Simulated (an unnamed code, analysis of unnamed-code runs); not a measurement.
**Preparing ScOF (P2_1/c) as a host crystal**

Aim: the runs on the perfect crystal ScOF (P2_1/c) that a defect calculation needs first.

Program: the unnamed code. Level of theory: plane-wave PAW DFT, PBEsol; single point of the host's primitive cell on a dense mesh, in the first sound run; inputs show where later runs differ. Results are calculated unless marked as measured.

This is a report of a sequence of runs, with most program output left out.

## Step 1: The structure

It takes space group P2_1/c (No. 14, monoclinic). The conventional cell has a = 5.154 Å, b = 5.124 Å, c = 5.213 Å, α = 90.00°, β = 99.99°, γ = 90.00°. Nearest to Sc lie 4 O at 2.06 to 2.12 Å and 3 F at 2.12 to 2.26 Å. Nearest to O lie 4 Sc at 2.06 to 2.12 Å. Nearest to F lie 3 Sc at 2.12 to 2.26 Å. Farther neighbours and most contacts between anions are not listed.

## Step 2: Primitive cell on a dense mesh

A dense mesh gives the host's converged energy, against which the supercell's sampling is tested.

Contents of dense/input.yaml:

```yaml
crystal:
  lattice:
    - [5.1537628936, 0.0, -0.005580872]
    - [0.0, 5.1244897808, 0.0]
    - [-0.899249505, 0.0, 5.1352937698]
  atoms:
    - { symbol: Sc, position: [0.69172872, 0.472020584, 0.288034661] }
    - { symbol: Sc, position: [0.30827128, 0.972020584, 0.211965339] }
    - { symbol: Sc, position: [0.30827128, 0.527979416, 0.711965339] }
    - { symbol: Sc, position: [0.69172872, 0.027979416, 0.788034661] }
    - { symbol: O, position: [0.5437008799, 0.7462066387, 0.0119435432] }
    - { symbol: O, position: [0.4562991201, 0.2462066387, 0.4880564568] }
    - { symbol: O, position: [0.4562991201, 0.2537933613, 0.9880564568] }
    - { symbol: O, position: [0.5437008799, 0.7537933613, 0.5119435432] }
    - { symbol: F, position: [0.9427333576, 0.3272621715, 0.659059923] }
    - { symbol: F, position: [0.0572666424, 0.8272621715, 0.840940077] }
    - { symbol: F, position: [0.0572666424, 0.6727378285, 0.340940077] }
    - { symbol: F, position: [0.9427333576, 0.1727378285, 0.159059923] }
basis:
  ecutwfc: 420
  xc_grid: 2
hamiltonian:
  xc: pbesol
kpoints:
  mp_grid: { grid: [6, 6, 6] }
scf:
  occupations: { method: fermi_dirac, width: 0.01 }
  max_iter: 80
```

The run is started by

```console
> dft run input.yaml --threads 4 --pin off --max-ram 7536MiB --backend cpu --events-out ev --progress --plain --runs-dir out
```

The job ended after 3.9 s (4 threads of Intel Xeon 6975P-C (Granite Rapids), shared host; peak memory 0.97 GiB).

## Step 3: Self-consistent run

This step: plane-wave PAW DFT, PBEsol; single point of the defect-free supercell, a test of its k-points (unnamed code).

System of this step: ScOF (P2_1/c). It takes space group P2_1/c (No. 14, monoclinic). Conventional cell: a = 5.154 Å, b = 5.124 Å, c = 5.213 Å, α = 90.00°, β = 99.99°, γ = 90.00°. Nearest to Sc lie 4 O at 2.06 to 2.12 Å and 3 F at 2.12 to 2.26 Å. Nearest to O lie 4 Sc at 2.06 to 2.12 Å. Nearest to F lie 3 Sc at 2.12 to 2.26 Å. Farther neighbours and most contacts between anions are not listed.

Contents of pristine.sampling/input.yaml:

```yaml
crystal:
  lattice:
    - [-0.899249505, 5.1244897808, 5.1352937698]
    - [4.2545133886, 0.0, 5.1297128978]
    - [5.1537628936, 5.1244897808, -0.005580872]
  atoms:
    - { symbol: Sc, position: [0.0341632625, 0.2538713985, 0.4378573216] }
    - { symbol: Sc, position: [0.5341632625, 0.7538713985, 0.9378573216] }
    - { symbol: Sc, position: [0.4378573216, 0.7741080175, 0.5341632625] }
    - { symbol: Sc, position: [0.9378573216, 0.2741080175, 0.0341632625] }
    - { symbol: Sc, position: [0.4658367375, 0.2461286015, 0.0621426784] }
    - { symbol: Sc, position: [0.9658367375, 0.7461286015, 0.5621426784] }
    - { symbol: Sc, position: [0.0621426784, 0.7258919825, 0.9658367375] }
    - { symbol: Sc, position: [0.5621426784, 0.2258919825, 0.4658367375] }
    - { symbol: O, position: [0.107224651, 0.9047188922, 0.6389819877] }
    - { symbol: O, position: [0.607224651, 0.4047188922, 0.1389819877] }
    - { symbol: O, position: [0.1389819877, 0.3490744691, 0.107224651] }
    - { symbol: O, position: [0.6389819877, 0.8490744691, 0.607224651] }
    - { symbol: O, position: [0.392775349, 0.5952811078, 0.8610180123] }
    - { symbol: O, position: [0.892775349, 0.0952811078, 0.3610180123] }
    - { symbol: O, position: [0.3610180123, 0.1509255309, 0.392775349] }
    - { symbol: O, position: [0.8610180123, 0.6509255309, 0.892775349] }
    - { symbol: F, position: [0.0217943684, 0.6372655545, 0.3054678031] }
    - { symbol: F, position: [0.5217943684, 0.1372655545, 0.8054678031] }
    - { symbol: F, position: [0.3054678031, 0.5354722739, 0.5217943684] }
    - { symbol: F, position: [0.8054678031, 0.0354722739, 0.0217943684] }
    - { symbol: F, position: [0.4782056316, 0.8627344455, 0.1945321969] }
    - { symbol: F, position: [0.9782056316, 0.3627344455, 0.6945321969] }
    - { symbol: F, position: [0.1945321969, 0.9645277261, 0.9782056316] }
    - { symbol: F, position: [0.6945321969, 0.4645277261, 0.4782056316] }
basis:
  ecutwfc: 420
  xc_grid: 2
hamiltonian:
  xc: pbesol
kpoints:
  mp_grid: { grid: [1, 1, 1] }
scf:
  occupations: { method: fermi_dirac, width: 0.01 }
  max_iter: 80
```

Run time: 0.51 s. Hardware: 4 threads; peak memory 0.59 GiB; 1.5 s of CPU time.

Numbers from this step:

```yaml
energy_over_dense_mesh: 0.01920 eV/atom
```

## Step 4: Defect free supercell relaxed from its symmetric sites

This cell, the one that will hold the defects, is built from the relaxed host. Its coarser k-points can move the atoms a little, so it is relaxed from the symmetric sites, as the reference for the test of stability.

This step: plane-wave PAW DFT, PBEsol; relaxation of the defect-free supercell from its symmetric sites (unnamed code).

pristine.symmetric/input.yaml, as its differences from pristine.sampling/input.yaml of step 3:

```diff
@@ -40 +40,12 @@
   max_iter: 80
+output:
+  forces: true
+relax:
+  f_tol: 0.01
+  max_steps: 60
+  escape_saddle: false
+checkpoint:
+  write: "../pristine.symmetric.run"
+  compress: false
+  write_wavefunctions: false
+  write_every: 100000
```

Elapsed: 2.2 s, on 4 threads; peak memory 0.62 GiB; 6.9 s of CPU time.

The steps of the relaxation:

```tsv
step	energy less that of the first step (eV)	largest force component (eV/Å)
1	0.0000	0.1806
2	-0.0304	0.0939
3	-0.0599	0.0968
4	-0.0660	0.0266
5	-0.0672	0.0072
```

Forces are held to the 8 operations that the run works with; a distortion that breaks them can't arise in this run.

The atoms that moved most (Å):

```tsv
atom	dx	dy	dz	length
F17	-0.042	0.080	0.093	0.130
F21	0.042	-0.080	-0.093	0.130
F22	0.042	-0.080	-0.093	0.130
F18	-0.042	0.080	0.093	0.130
F19	0.042	0.080	-0.093	0.130
F23	-0.042	-0.080	0.093	0.130
F24	-0.042	-0.080	0.093	0.130
F20	0.042	0.080	-0.093	0.130
```

The relaxed structure:

```xyz
24
Lattice="-0.8992 5.1245 5.1353 4.2545 0.0000 5.1297 5.1538 5.1245 -0.0056" Properties=species:S:1:pos:R:3 pbc="T T T"
Sc    3.2990    2.4158    1.4730
Sc    7.5535    7.5403    6.6027
Sc    5.6596    4.9781    6.2188
Sc    0.5059    4.9781    6.2244
Sc    0.9555    2.7087    3.6567
Sc    5.2100    7.8331    8.7864
Sc    8.0032    5.2709    4.0351
Sc    2.8494    5.2709    4.0406
O     7.0447    3.8230    5.1902
O     1.8909    3.8230    5.1958
O     1.9140    1.2608    2.5015
O     6.1685    6.3853    7.6313
O     6.6181    6.4259    5.0636
O     1.4644    6.4259    5.0692
O     2.3405    3.8637    2.6282
O     6.5950    8.9882    7.7579
F     4.2239    1.7571    3.4720
F     4.2239    6.8816    3.4720
F     4.7347    4.3193    4.2198
F    -0.4190    4.3193    4.2254
F     4.2851    3.3674    6.7874
F     4.2851    8.4919    6.7874
F     8.9280    5.9297    6.0340
F     3.7743    5.9297    6.0396
```

The relaxation ends 2.8 meV an atom lower, with a largest force component of 0.0072 eV/Å.

## Step 5: Defect free supercell relaxed from displaced atoms

This step: plane-wave PAW DFT, PBEsol; relaxation of the defect-free supercell from random displacements, a test of the host's stability (unnamed code).

pristine.rattled/input.yaml, as its differences from pristine.symmetric/input.yaml of step 4:

```diff
@@ -44,6 +44,6 @@
   f_tol: 0.01
-  max_steps: 60
-  escape_saddle: false
+  max_steps: 120
+  random_displacement: { amplitude: 0.08, seed: 57 }
 checkpoint:
-  write: "../pristine.symmetric.run"
+  write: "../pristine.rattled.run"
   compress: false
```

Run time: 2.6 s. Hardware: 4 threads; peak memory 0.62 GiB.

Relaxation path:

```tsv
step	energy less that of the first step (eV)	largest force component (eV/Å)
1	0.0000	1.6583
2	-0.6415	0.6238
3	-0.8654	0.0550
4	-0.8704	0.0110
5	-0.8705	0.0011
```

The atoms that moved most (Å, from the sites as typed, ahead of the random displacement, the mean shift of all atoms taken out):

```tsv
atom	dx	dy	dz	length
F24	-0.043	-0.080	0.093	0.130
F20	0.043	0.080	-0.093	0.130
F17	-0.043	0.080	0.093	0.130
F18	-0.043	0.080	0.093	0.130
F21	0.043	-0.080	-0.093	0.130
F23	-0.043	-0.080	0.093	0.130
F19	0.043	0.080	-0.093	0.130
F22	0.043	-0.080	-0.093	0.130
```

Final coordinates:

```xyz
24
Lattice="-0.8992 5.1245 5.1353 4.2545 0.0000 5.1297 5.1538 5.1245 -0.0056" Properties=species:S:1:pos:R:3 pbc="T T T"
Sc    3.3079    2.4228    1.4965
Sc    7.5624    7.5473    6.6262
Sc    5.6681    4.9850    6.2438
Sc    0.5143    4.9850    6.2494
Sc    0.9640    2.7157    3.6817
Sc    5.2185    7.8402    8.8114
Sc    8.0120    5.2779    4.0586
Sc    2.8583    5.2779    4.0642
O     7.0542    3.8301    5.2147
O     1.9005    3.8301    5.2203
O     1.9217    1.2679    2.5256
O     6.1763    6.3923    7.6553
O     6.6259    6.4328    5.0876
O     1.4721    6.4329    5.0932
O     2.3501    3.8706    2.6527
O     6.6047    8.9951    7.7824
F     4.2321    1.7640    3.4963
F     4.2321    6.8884    3.4964
F     4.7439    4.3262    4.2440
F    -0.4098    4.3262    4.2495
F     4.2943    3.3745    6.8116
F     4.2943    8.4991    6.8116
F     8.9362    5.9368    6.0584
F     3.7825    5.9367    6.0641
```

The relaxation ends 36 meV an atom lower than the displaced start, with a largest force component of 0.0011 eV/Å.

## Step 6: Summary of results

* supercell relaxed in its symmetry less the displaced and relaxed one: 0.000 eV
* energy an atom at the zone centre alone less that on the dense mesh: 0.019 eV

In words: Step 4: From the first step to the last the energy fell by 0.067 eV, and the largest move was 0.13 Å (F17 and 7 other atoms alike). Step 5: The energy fell by 0.870 eV from the randomly displaced start; against the sites as typed, F24 ends farthest off, by 0.13 Å, once the mean shift is taken out. The displaced cell ends within 0.01 eV of the symmetric one relaxed in its symmetry, so no lower structure shows in this supercell. All at zero temperature.

[Logs are printed without paths, hosts, clocks, repeated set-up lines and the standing remarks that a program may print on its own settings, such as how far it seeks lower states.]

[Hosts, paths, dates, database ids (printed as entryN), source tags and the programs' standing remarks are cut or masked in the printed files.]

[Runs of the host that timed out are not shown.]

[For some hosts the program warned that the k-mesh of the response run may be too coarse for force constants and the static dielectric constant; such warnings are not always shown.]
